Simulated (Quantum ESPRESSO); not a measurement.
# Calculated records

```json
{"subject": "AlN (F-43m): zone-centre phonons", "lattice_ang": [[-2.1665, 0.0, 2.1665], [0.0, 2.1665, 2.1665], [-2.1665, 2.1665, 0.0]], "atoms": [["Al", 0.0, 0.0, 0.0], ["N", 0.75, 0.75, 0.75]], "method": "DFT LDA, scalar-relativistic, plane waves, PseudoDojo norm-conserving pseudopotentials", "program": "Quantum ESPRESSO 7.5", "settings_of_one_run": "cutoff 92 Ry, 12×12×12 k-mesh, fixed occupations, response threshold 1.00e-18, field response on, q point (0, 0, 0)", "notes": "These are harmonic frequencies at zero temperature: anharmonic shifts and linewidths and thermal expansion are left out. The structure comes from a database and need not be the phase that is stable at ambient conditions.", "results": {"space_group_after_relaxation": "F-43m", "volume_per_atom": "10.2 Å³", "gap_on_the_k_mesh": "3.27 eV", "highest_optical_zone_centre_mode_no_lo_to_term": "669.5 cm⁻¹", "highest_mode_moved_by_the_lo_to_term": "906.8 cm⁻¹", "mean_high_frequency_dielectric_constant": "4.49", "largest_born_charge_in_size_third_of_the_trace": "2.53 e", "mean_static_dielectric_constant": "8.23", "imaginary_optical_modes_at_the_zone_centre_no_q_mesh_in_this_session": "none"}}
```

Measured cost of this study's runs, whether or not they are used above (LDA, AlN, 2 atoms), on shared hosts:

| program | run | k-mesh | cutoff | hardware | runs | wall time |
| --- | --- | --- | --- | --- | --- | --- |
| Quantum ESPRESSO's pw.x | SCF | 8×8×8 | 92 Ry | 4 MPI ranks of Arm Neoverse V2 | 1 | 2.4 s |
| Quantum ESPRESSO's pw.x | cell relaxation | 10×10×10 | 110 Ry | 4 MPI ranks of Arm Neoverse V2 | 1 | 17 s |
| Quantum ESPRESSO's pw.x | SCF | 12×12×12 | 92 Ry | 4 MPI ranks of Arm Neoverse V2 | 5 | 6 to 7.4 s each |
| Quantum ESPRESSO's ph.x | phonons by linear response | 12×12×12 | 92 Ry | 4 MPI ranks of Arm Neoverse V2 | 5 | 49 to 62 s each |
| Quantum ESPRESSO's dynmat.x | zone-centre modes, IR and Raman | 12×12×12 | 92 Ry | 1 thread of Arm Neoverse V2 | 2 | 0.45 s each |

Each time is that of one step. Some steps read the files of earlier runs, which need not all be listed here.

[Host names and launcher messages were left out of these logs when they were recorded.]

[Logs are printed without paths, hosts, clocks, repeated set-up lines and the standing remarks that a program may print on its own settings, such as how far it seeks lower states.]

[Hosts, paths, dates, database ids (printed as entryN), source tags and the programs' standing remarks are cut or masked in the printed files.]
